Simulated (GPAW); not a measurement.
Entries from a set of simulations; values are calculated unless marked as measured.

TlBr (Pm-3m): G0W0 with GPAW, start to end. The structure is cubic, space group Pm-3m (No. 221). The conventional cell has a = 3.980 Å, b = 3.980 Å, c = 3.980 Å, α = 90.00°, β = 90.00°, γ = 90.00°. Tl has 8 Br at 3.45 Å nearest. Nearest to Br lie 8 Tl at 3.45 Å. Farther neighbours and most contacts between anions are not listed. The calculation used DFT, PBE, plane waves, PAW (and 1 further level or step) in GPAW 26.7.0, with cutoff 450 eV, GPAW PAW setups 1.2.1 data release, 4×4×4 k-mesh, nbands 341 in one of its runs. The PBE gap is 1.81 eV, direct, the G0W0 gap on the mesh is 2.83 eV and the GW settings are 4×4×4 mesh, 331 bands, screening to 175 eV, Godby-Needs plasmon pole. The known limits are not at the basis limit; no spin-orbit coupling; coarse k mesh. It took 3 runs, 3.3 min in all on 4 MPI ranks of Intel Xeon Platinum 8375C at 2.90GHz (Ice Lake), shared host (the runs of this entry). G0W0 moves the gap on the mesh from 1.81 eV to 2.83 eV (+1.02 eV), with Z of 0.80 and 0.83 at the edges. Only 2 of the mesh's irreducible points were corrected, so a valley elsewhere could overtake. The cell and positions come from the Crystallography Open Database and are kept as given unless a step says otherwise. Limits: no spin-orbit coupling. Bands and cutoff are finite, so the gap is not at the basis limit. The miss can reach some tenths of an eV and take either sign; the mesh is an error of its own. The 4×4×4 mesh is coarse for this cell, which bears on the long-range parts of exchange and screening.

[Runs of the session that timed out or met a known fault of the program may be left out.]

[Hosts, paths, dates, database ids (printed as entryN), source tags and the programs' standing remarks are cut or masked in the printed files.]
